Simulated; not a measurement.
**Effective band structure of Li3Sb with a Sb vacancy**

How much of the parent's band structure survives the defect in Li3Sb with a Sb vacancy? Spin–orbit coupling is left out of the bands throughout.

Program: an electronic-structure code. Level of theory: DFT, LDA, plane-wave PAW, default files, scalar-relativistic. Results are calculated unless marked as measured.

The database entry behind the starting cell is an old determination (1937), so it need not match the best structure at ambient conditions.

## 1. The host crystal

It takes space group Fm-3m (No. 225, cubic). Conventional cell: a = 6.573 Å, b = 6.573 Å, c = 6.573 Å, α = 90.00°, β = 90.00°, γ = 90.00°. Nearest to Sb lie 8 Li at 2.85 Å. Nearest to Li lie 8 Li at 2.85 Å. Li has 4 Li at 2.85 Å and 4 Sb at 2.85 Å nearest. Farther neighbours are not listed.

## 2. The host crystal

The perfect host is the reference for the supercell.

input.yaml reads:

```yaml
crystal:
  lattice:
    - [0.0, 3.2865, 3.2865]
    - [3.2865, 0.0, 3.2865]
    - [3.2865, 3.2865, 0.0]
  atoms:
    - { symbol: Sb, position: [0.0, 0.0, 0.0] }
    - { symbol: Li, position: [0.5, 0.5, 0.5] }
    - { symbol: Li, position: [0.75, 0.75, 0.75] }
    - { symbol: Li, position: [0.25, 0.25, 0.25] }
kpoints:
  mp_grid: { grid: [10, 10, 10] }
  band_path:
    path:
      - [[0.0, 0.0, 0.0], [0.5, 0.0, 0.5], [0.625, 0.25, 0.625]]
      - [[0.375, 0.375, 0.75], [0.0, 0.0, 0.0], [0.5, 0.5, 0.5], [0.5, 0.25, 0.75], [0.5, 0.0, 0.5]]
    npoints: 11
scf:
  occupations: { method: fermi_dirac, width: 0.05 }
  n_extra_bands: 12
hamiltonian:
  xc: lda
  pseudopotentials: { kind: paw }
output:
  forces: true
  stress: true
  dos:
    projected: true
    de: 0.05
    e_range: [-30, 12]
    nscf_kmesh: { grid: [14, 14, 14] }
  fatbands: true
```

Started as:

```console
> dft run input.yaml --threads 2 --pin off --max-ram 6144MiB --backend cpu --events-out ev --progress --plain --runs-dir out
```

Numbers of over 12 decimals in the logs are rounded to 6 here.

Output:

```text
scf.n_extra_bands = 12 over 12 filled bands (N_el = 24.0): the run solves 24 bands
Engine: dft, aarch64-unknown-linux-gnu
Pseudopotentials: kind: paw
Pseudopotential: Sb, paw, valence charge 15, recommended cutoff 420 eV (normal), Sb.paw
Pseudopotential: Li, paw, valence charge 3, recommended cutoff 420 eV (normal), Li.paw
Functional definition: SPW92
  exchange = slater_x
  correlation = pw_c
Crystal: 4 atoms, lattice volume = 70.996 Å³
Basis set: ecut = 420 eV, 1411 PW (Γ)
Bands: 24, of which v1, the nominal top of the filled ones, is band 12 counted from 1 (11 counted from 0)
Symmetry: 48 space group operations
Space group: Fm-3m (ITA 225), of the structure as read, at distance tolerance 4.1e-5 Å
k-points: 47 of 1000
Non-local potential: Sb, projectors of the file, l = 0: 2, l = 1: 2, l = 2: 2, l = 3: 2
Non-local potential: Li, projectors of the file, l = 0: 3, l = 1: 2, l = 2: 1
PAW form: soft (Blöchl's): semilocal exchange-correlation on the pseudo side does not see the compensation charge
PAW frozen core: Sb, regenerated for the run's functional, and the local potential with it (the file was generated under x = pbe(κ = 0.804, μ = 0.219515), c = pbe(β = 0.066725))
PAW one-centre angular grid: Sb, 590 points (default); XC on 64 Gauss nodes
PAW one-centre angular grid: Li, 110 points (default); XC on 64 Gauss nodes
Initial density: superposition of atomic densities (neutral atoms: chi_scale 0, normalization atom), corrected by the library's trained network
Initial wavefunctions: pseudopotential atomic-orbital guess
Functional: x = slater, c = lda
SCF iter   1: F=—  HF=-6943.511680 eV  |F-HF|=—  |Δ(HF+E_count)|=         —  Δρ=6.56e-3  dr2=1.10e-2  ethr=1.77e-3  ⟨swp⟩=5.6  Hψ=5074  notcnv=0  defer=56
preconditioner: auto → none  [insulator: Δε(μ)=0.730 eV  Ē_g=11.239 eV  σ=0.050 eV  W_gap=1.00  n_scr=14 (ndim 8)  ℏωp=12.5 eV  f_vac=0.000  D(μ)=0.00/eV (n_scr^D=0)  ε∞_Penn≈2.2]
SCF iter   2: F=—  HF=-6943.499335 eV  |F-HF|=—  |Δ(HF+E_count)|=   1.23e-2  Δρ=2.60e-3  dr2=1.69e-3  ethr=4.58e-5  ⟨swp⟩=2.0  Hψ=2332  notcnv=0  defer=207
SCF iter   3: F=—  HF=-6943.497459 eV  |F-HF|=—  |Δ(HF+E_count)|=   1.88e-3  Δρ=4.39e-4  dr2=1.53e-4  ethr=7.05e-6  ⟨swp⟩=2.0  Hψ=1417  notcnv=0  defer=207
SCF iter   4: F=—  HF=-6943.497413 eV  |F-HF|=—  |Δ(HF+E_count)|=   4.60e-5  Δρ=1.09e-4  dr2=5.85e-6  ethr=6.37e-7  ⟨swp⟩=2.0  Hψ=1288  notcnv=0  defer=207
SCF iter   5: F=—  HF=-6943.497412 eV  |F-HF|=—  |Δ(HF+E_count)|=   1.02e-6  Δρ=1.56e-5  dr2=1.80e-7  ethr=2.44e-8  ⟨swp⟩=2.7  Hψ=1259  notcnv=0  defer=207
SCF iter   6: F=-6943.497412 eV  HF=-6943.497412 eV  |F-HF|=2.65e-10  |Δ(HF+E_count)|=   2.81e-8  Δρ=9.39e-7  dr2=9.39e-10  ethr=4.17e-10  ⟨swp⟩=9.1  Hψ=5154  notcnv=0
SCF 1 converged in 6 iterations: F = -6943.497412 eV  dr2 = 9.39e-10
  greatest PAW one-centre occupation: 1.000 electrons in one spin orbital (limit 2), on the Li atom at site 3 (counted from 0), in its partial waves of l = 0
NSCF: frozen V_eff on 68 k-points
NSCF: frozen V_eff on 104 k-points
SCF converged after 6 iterations
Free energy (F): -6943.497412 eV
Harris-Foulkes:  -6943.497412 eV  (|F-HF|=2.65e-10)
Internal energy: -6943.497403 eV  (E = F + TS)
E sigma→0 (E₀):  -6943.497408 eV
Entropy (-TS):   -0.000009 eV (-0.002 meV/atom)
Fermi energy:    5.635507 eV
--- Per-component energies (eV) ---
  E_band       = -453.678126
  E_kinetic    = 275.306169
  E_local      = -2173.992803  (includes V_loc(G=0)·N_el)
  E_nonlocal   = 268.397761
  E_hartree    = 924.741198
  E_xc         = -170.266109
  E_vxc        = -139.641066  (∫ρ·V_xc dr)
  E_paw        = -4484.024544  (= ΣΔE_a)
  E_vpaw       = -533.231693  (= ΣTr[D̂ρ^β])
  E_aug_tail   = 0.000036  (compensation charges beyond the density's cutoff)
  E_ewald      = -1584.217935
  E_core_change = 0.558824  (= ΣΔE_core)
  E_smearing   = -0.000009  (= −TS)
  E_closure    = -0.000000  (closes the sum)
  Σ components = -6943.497412   (vs F -6943.497412, Δ=0.00e0)
--- Forces (eV/Å), atoms counted from 1 ---
  atom   1  Sb    -0.00000000     0.00000000     0.00000000
  atom   2  Li     0.00000000     0.00000000    -0.00000000
  atom   3  Li    -0.00000000    -0.00000000    -0.00000000
  atom   4  Li    -0.00000000     0.00000000    -0.00000000
  max |Σ_I F_I| component: 6.94e-17 eV/Å
--- Stress (GPa, compression-positive) ---
       -2.775997       0.000000      -0.000000
       -0.000000      -2.775997       0.000000
       -0.000000      -0.000000      -2.775997
  P = ⅓ Tr σ = -2.7760 GPa (-27.760 kbar)
--- Band table (eV; the first three rows and the last of 47) ---
  k-point 0: bands = [... 8 lower, -4.0756, 5.2268, 5.2268, 5.2268, 7.3976, 8.2079, 8.2079, 8.2079, ... 8 higher]
  k-point 1: bands = [... 8 lower, -4.0261, 4.5244, 5.1335, 5.1335, 7.6250, 8.3802, 8.3802, 8.7339, ... 8 higher]
  k-point 2: bands = [... 8 lower, -3.8876, 3.3944, 4.9359, 4.9359, 7.6308, 8.4016, 8.4016, 9.7470, ... 8 higher]
  k-point 46: bands = [... 8 lower, -3.1820, 2.2783, 2.6205, 2.8097, 7.5305, 9.2044, 9.6210, 10.9808, ... 8 higher]
```

It took 7 s on 2 threads of Arm Neoverse V1, shared host; peak memory 0.36 GiB.

The column dr2 measures how far the density is from self-consistency, as an energy; F and HF (Harris–Foulkes) agree once it is small.

Numbers from this step:

```yaml
free_energy: -6943.4974 eV
fermi_energy: 5.636 eV
symmetry_operations: 48
pressure: -2.776 GPa
gap_on_the_k_mesh: 0.7327 eV
zero_of_energy: valence-band maximum
share_of_occupied_states_in_no_projected_shell: 0.0156 of the occupied states in the window
gap_on_the_path: 0.7243 eV
least_direct_gap_on_the_path: 2.171 eV
valence_top_on_path: 0.0084 eV
```

The electronic bands at the labelled points (eV, zero at the valence-band maximum; v1 is the highest filled band, c1 the lowest empty one):

```
          point     v4     v3     v2     v1    c1    c2    c3    c4
              Γ  -9.30   0.00   0.00   0.00  2.17  2.98  2.98  2.98
0.45 of the way  -8.98  -1.67  -1.22  -1.22  2.11  3.02  4.57  4.57
              X  -8.41  -3.27  -2.12  -2.12  0.73  3.08  6.87  6.87
0.45 of the way  -8.41  -3.21  -2.36  -2.04  0.99  3.33  6.36  6.55
              U  -8.43  -3.00  -2.88  -1.75  1.52  4.36  5.20  5.75
      jump to K  -8.43  -3.00  -2.88  -1.75  1.52  4.36  5.20  5.75
0.55 of the way  -8.96  -2.28  -1.44  -0.20  2.50  3.21  3.74  3.97
              Γ  -9.30   0.00   0.00   0.00  2.17  2.98  2.98  2.98
0.55 of the way  -8.98  -2.58  -0.43  -0.43  2.36  2.85  2.85  5.10
              L  -8.66  -3.73  -0.63  -0.63  2.23  2.23  2.28  5.80
0.55 of the way  -8.53  -3.40  -2.10  -1.52  2.52  2.84  4.87  5.91
              W  -8.41  -2.79  -2.79  -2.44  2.81  3.39  5.04  5.04
0.55 of the way  -8.41  -3.16  -2.31  -2.27  1.31  3.54  5.48  7.03
              X  -8.41  -3.27  -2.12  -2.12  0.73  3.08  6.87  6.87
```

Of the projections kept (Sb s, Sb p, Li s, not projected), the largest for each band there; the rest of the weight can lie on other orbitals:

```
point         v4         v3         v2         v1                  c1                  c2                  c3                  c4
    Γ  Li s 0.53  Sb p 0.97  Sb p 0.97  Sb p 0.97           Sb s 0.51  not projected 1.00  not projected 1.00  not projected 1.00
    X  Sb s 0.92  Sb p 0.64  Sb p 0.92  Sb p 0.92           Li s 0.89           Li s 0.97  not projected 0.92  not projected 0.92
    U  Sb s 0.95  Sb p 0.69  Sb p 0.69  Sb p 0.90           Li s 0.79  not projected 0.50  not projected 0.92  not projected 0.51
    K  Sb s 0.95  Sb p 0.69  Sb p 0.69  Sb p 0.90           Li s 0.79  not projected 0.50  not projected 0.92  not projected 0.51
    Γ  Li s 0.53  Sb p 0.97  Sb p 0.97  Sb p 0.97           Sb s 0.51  not projected 1.00  not projected 1.00  not projected 1.00
    L  Sb s 0.78  Sb p 0.55  Sb p 0.96  Sb p 0.96  not projected 1.00  not projected 1.00           Li s 0.74           Li s 0.83
```

The electronic bands as a text plot (rows in eV, shown from -8.0 to 4.9 only):

```
    4.6 |++   +           ++++++++  +++++++++         +    +
    4.1 |  + +           +  + +++++++     +                 +
    3.6 |  ++          ++    ++  ++++    +           +    ++ ++
    3.0 |++++++++++++++        +++ +++++++++++      + +++++    ++
    2.5 | ++ +                +++++++++ ++++++++++++++++++ +
    2.0 |+    +           ++++         +                    +
    1.4 |      +++      ++                                   +
    0.9 |         ++++++                                      +++
    0.3 |
   -0.2 |***                   ***************
   -0.7 |   **               **    **    *    *******
   -1.3 |    ***          ***    ***      *         ***
   -1.8 |     * ****   ***     ** *        *           **
   -2.3 |      ***  ****     **  *          **        ***********
   -2.9 |         **    *********                       ******
   -3.4 |           ****                      ***   ****      ***
   -4.0 |                                        ***
   -4.5 |
   -5.0 |
   -5.6 |
   -6.1 |
   -6.6 |
   -7.2 |
   -7.7 |
         Γ           X  U|K            Γ         L        W     X
```

Simulated valence spectra by photon energy, shown to 13 eV, since a deeper line would dwarf them at some energies; the 100 % can be that line's tail at the edge; this run's widths, added to any smearing of the DOS itself: Gaussian 0.6 eV, Lorentzian 0.1 eV plus 0.03 an eV of depth. The intensity by binding energy, zero at the valence-band maximum; values in % of the maximum within 13 eV:

```
binding energy (eV)  21.2 eV  40.8 eV  900 eV  1486.7 eV  9251.7 eV
               -1.0     1.12     1.14    2.16       1.84      0.686
               -0.5     2.69     2.62    3.64       3.31       1.47
                0.0     17.0     15.9    16.8       16.4       8.50
                0.5     51.3     48.1    48.3       47.8       25.3
                1.0     80.0     76.2    74.2       73.5       39.2
                1.5     95.2     93.0    87.1       86.2       46.2
                2.0     97.9     99.0    88.4       87.4       47.1
                2.5     77.6     83.5    69.0       68.0       37.2
                3.0     77.9     90.1    66.2       65.0       35.7
                3.5     46.2     55.2    38.1       37.2       20.0
                4.0     9.33     11.3    9.15       8.59       4.31
                4.5     2.39     2.89    3.97       3.48       1.55
                5.0     1.29     1.64    3.27       2.76       1.20
                5.5    0.871     1.24    3.17       2.65       1.19
                6.0    0.671     1.13    3.36       2.82       1.40
                6.5    0.586     1.25    3.88       3.31       1.90
                7.0    0.608     1.73    5.09       4.51       3.09
                7.5    0.877     3.48    8.98       8.40       7.00
                8.0     2.69     14.2    32.7       32.3       31.3
                8.5     9.19     46.3    95.6       95.6       95.6
                9.0     9.05     37.1    63.4       63.0       62.3
                9.5     2.95     10.8    18.2       17.5       15.9
               10.0    0.805     2.89    7.35       6.56       4.74
               10.5    0.396     1.34    5.20       4.35       2.39
               11.0    0.259    0.817    4.53       3.62       1.54
               11.5        -    0.562    4.32       3.35       1.13
               12.0        -    0.416    4.30       3.26      0.907
               12.5        -    0.324    4.38       3.28      0.771
```

Recipe: projected DOS times atomic cross section and asymmetry factor (unpolarised light, 54.7° from the beam), occupied states only, Fermi edge at 20 K, a Lorentzian width of 0.1 eV growing by 0.03 eV per eV of binding energy, and a resolution of 0.6 eV. Curves are cut 10 eV under the photon energy, above any shell that the free atom's threshold puts out of reach, or at the lower edge of the window: 11.2 eV at 21.2 eV, 26.7 eV at 40.8 eV, 29.3 eV at 900 eV, 29.3 eV at 1486.7 eV and 29.3 eV at 9251.7 eV. Matrix elements of the solid and inelastic losses aren't modelled, nor non-dipole terms, which matter above 3 keV.

How the area divides among the shells (%):

```
shell  21.2 eV  40.8 eV  900 eV  1486.7 eV  9251.7 eV
Sb 5s      0.5     10.5     2.0        2.8       19.0
Sb 5p     87.0     66.2     4.0        5.5       19.2
Sb 4d      0.0      0.0    93.9       91.7       61.8
Li 2s     12.1     23.0     0.0        0.0        0.0
```

Cross sections used, in Mb an electron:

```
shell  21.2 eV  40.8 eV  900 eV  1486.7 eV  9251.7 eV
Sb 5s    0.016    0.051  0.0017     7.3e-4     2.1e-5
Sb 5p     0.97     0.11  0.0012     5.0e-4     7.5e-6
Sb 4d        -        -   0.014     0.0043     1.2e-5
Li 2s     0.47     0.14  5.0e-5     1.1e-5     2.9e-8
```

At this level the gap is 0.72 eV on the path.

## 3. Relaxing the atoms

System of this step: Li4Sb. The cell holds 15 atoms: 3 Sb and 12 Li. Cell: a = 6.573 Å, b = 6.573 Å, c = 6.573 Å, α = 90.0°, β = 90.0°, γ = 90.0°. It derives from Li3Sb. How the cell was made: vacancy; removed: Sb. Nearest the centre at fractional (0.000, 0.000, 0.000): Li8 at 2.85 Å, Li15 at 2.85 Å, Li14 at 2.85 Å, Li13 at 2.85 Å, Li12 at 2.85 Å, Li11 at 2.85 Å, Li10 at 2.85 Å, Li9 at 2.85 Å.

Atoms near a foreign or missing neighbour move off the ideal sites, so they are relaxed first.

input.yaml reads:

```yaml
crystal:
  lattice:
    - [6.573, 0.0, 0.0]
    - [0.0, 6.573, 0.0]
    - [0.0, 0.0, 6.573]
  atoms:
    - { symbol: Sb, position: [0.5, 0.5, 0.0] }
    - { symbol: Sb, position: [0.5, 0.0, 0.5] }
    - { symbol: Sb, position: [0.0, 0.5, 0.5] }
    - { symbol: Li, position: [0.5, 0.5, 0.5] }
    - { symbol: Li, position: [0.0, 0.0, 0.5] }
    - { symbol: Li, position: [0.0, 0.5, 0.0] }
    - { symbol: Li, position: [0.5, 0.0, 0.0] }
    - { symbol: Li, position: [0.75, 0.75, 0.75] }
    - { symbol: Li, position: [0.25, 0.25, 0.75] }
    - { symbol: Li, position: [0.25, 0.75, 0.25] }
    - { symbol: Li, position: [0.75, 0.25, 0.25] }
    - { symbol: Li, position: [0.25, 0.25, 0.25] }
    - { symbol: Li, position: [0.75, 0.75, 0.25] }
    - { symbol: Li, position: [0.75, 0.25, 0.75] }
    - { symbol: Li, position: [0.25, 0.75, 0.75] }
kpoints:
  mp_grid: { grid: [4, 4, 4] }
scf:
  occupations: { method: fermi_dirac, width: 0.05 }
  n_extra_bands: 17
hamiltonian:
  xc: lda
  pseudopotentials: { kind: paw }
output:
  forces: true
relax:
  f_tol: 0.04
  max_steps: 40
```

Output:

```text
[...]
Crystal: 15 atoms, lattice volume = 283.982 Å³
Basis set: ecut = 420 eV, 5497 PW (Γ)
Bands: 58, of which v1, the nominal top of the filled ones, is band 41 counted from 1 (40 counted from 0)
Symmetry: 48 space group operations
[...]
k-points: 10 of 64
[...]
SCF iter   1: F=—  HF=-21434.573660 eV  |F-HF|=—  |Δ(HF+E_count)|=         —  Δρ=6.97e-3  dr2=3.43e-1  ethr=1.77e-3  ⟨swp⟩=12.3  Hψ=3241  notcnv=0  defer=16
[...]
SCF iter   6: F=-21434.425858 eV  HF=-21434.425870 eV  |F-HF|=1.20e-5  |Δ(HF+E_count)|=   1.73e-5  Δρ=5.02e-5  dr2=2.02e-5  ethr=4.94e-8  ⟨swp⟩=3.0  Hψ=1801  notcnv=0
SCF 1 converged in 6 iterations: F = -21434.425858 eV  dr2 = 2.02e-5
[...]
relax step   1: F+E_penalty+E_count = -21434.42585831 eV  Δ(F+E_penalty+E_count) = +0.000e0 eV  max|allowed force component| = 4.223e-2 eV/Å  Δτ_max = 0.0000 Å  (6 SCF iters, dr2 threshold 4.00e-5 eV, accepted)
[...]
iter 1 solved again at ethr=1.34e-4 eV; its pass at ethr=3.10e-3 eV (dr2=1.08e-1 eV) is discarded
[...]
SCF iter   8: F=-21434.428686 eV  HF=-21434.428686 eV  |F-HF|=2.75e-9  |Δ(HF+E_count)|=   5.81e-9  Δρ=1.37e-6  dr2=1.02e-8  ethr=1.23e-10  ⟨swp⟩=4.0  Hψ=1575  notcnv=0
SCF 2 converged in 8 iterations: F = -21434.428686 eV  dr2 = 1.02e-8
relax step   2: F+E_penalty+E_count = -21434.42868563 eV  Δ(F+E_penalty+E_count) = -2.827e-3 eV  max|allowed force component| = 3.616e-2 eV/Å  Δτ_max = 0.0752 Å  (8 SCF iters, accepted)
SCF converged after 8 iterations
Free energy (F): -21434.428686 eV
[...]
Internal energy: -21434.389757 eV  (E = F + TS)
E sigma→0 (E₀):  -21434.409222 eV
Entropy (-TS):   -0.038928 eV (-2.595 meV/atom)
Fermi energy:    5.005750 eV
[...]
--- Forces (eV/Å), atoms counted from 1 ---
  atom   1  Sb    -0.00000000     0.00000000    -0.00000000
  atom   2  Sb     0.00000000    -0.00000000     0.00000000
  atom   3  Sb     0.00000000    -0.00000000     0.00000000
  atom   4  Li     0.00000000     0.00000000    -0.00000000
  atom   5  Li     0.00000000    -0.00000000     0.00000000
  atom   6  Li     0.00000000     0.00000000     0.00000000
  atom   7  Li    -0.00000000    -0.00000000    -0.00000000
  atom   8  Li     0.03616330     0.03616330     0.03616330
  atom   9  Li    -0.03616330    -0.03616330     0.03616330
  atom  10  Li    -0.03616330     0.03616330    -0.03616330
  atom  11  Li     0.03616330    -0.03616330    -0.03616330
  atom  12  Li    -0.03616330    -0.03616330    -0.03616330
  atom  13  Li     0.03616330     0.03616330    -0.03616330
  atom  14  Li     0.03616330    -0.03616330     0.03616330
  atom  15  Li    -0.03616330     0.03616330     0.03616330
  max |Σ_I F_I| component: 3.47e-17 eV/Å
--- Relaxed structure (2 steps of the walk, 2 accepted, 0 SCFs on fresh bases) ---
  F+E_penalty+E_count = -21434.42868563 eV   max|allowed force component| = 3.616e-2 eV/Å
  atoms:
    - { symbol: Sb, position: [0.5, 0.5, 0] }
    - { symbol: Sb, position: [0.5, 1.4075549275130032e-19, 0.5] }
    - { symbol: Sb, position: [0, 0.5, 0.5] }
    - { symbol: Li, position: [0.5, 0.5, 0.5] }
    - { symbol: Li, position: [0, 1.4075549275130035e-19, 0.5] }
    - { symbol: Li, position: [0, 0.5, 0] }
    - { symbol: Li, position: [0.5, 1.407554927513003e-19, 0] }
    - { symbol: Li, position: [0.743397, 0.743397, 0.743397] }
    - { symbol: Li, position: [0.256603, 0.256603, 0.743397] }
    - { symbol: Li, position: [0.256603, 0.743397, 0.256603] }
    - { symbol: Li, position: [0.743397, 0.256603, 0.256603] }
    - { symbol: Li, position: [0.256603, 0.256603, 0.256603] }
    - { symbol: Li, position: [0.743397, 0.743397, 0.256603] }
    - { symbol: Li, position: [0.743397, 0.256603, 0.743397] }
    - { symbol: Li, position: [0.256603, 0.743397, 0.743397] }
```

The job ended after 9.3 s (2 threads; peak memory 0.56 GiB).

This run has no spin polarisation although its electron count is odd.

Relaxation path:

```
step  energy less that of the first step (eV)  largest force component (eV/Å)
   1                                   0.0000                          0.0422
   2                                  -0.0028                          0.0362
```

The run keeps the 48 symmetry operations that it works with, so distortions that break them were not tested.

The atoms that moved most (Å):

```
atom      dx      dy      dz  length
 Li8  -0.043  -0.043  -0.043   0.075
Li15   0.043  -0.043  -0.043   0.075
Li14  -0.043   0.043  -0.043   0.075
Li13  -0.043  -0.043   0.043   0.075
Li12   0.043   0.043   0.043   0.075
Li11  -0.043   0.043   0.043   0.075
Li10   0.043  -0.043   0.043   0.075
 Li9   0.043   0.043  -0.043   0.075
```

Numbers from this step:

| Property | Result |
| --- | --- |
| free energy | -21434.4287 eV |
| energy at zero smearing | -21434.4092 eV |
| smearing term TS | 0.03893 eV |
| Fermi energy | 5.006 eV |

(Continued in part 2 of 3.)

[Logs are printed without paths, hosts, clocks, repeated set-up lines and the standing remarks that a program may print on its own settings, such as how far it seeks lower states.]

[Hosts, paths, dates, database ids (printed as entryN), source tags and the programs' standing remarks are cut or masked in the printed files.]

[Maps of the electrostatic potential energy from the program leave out the sawtooth potential of an applied field or a dipole correction, so their vacuum need not be flat; work functions include it.]
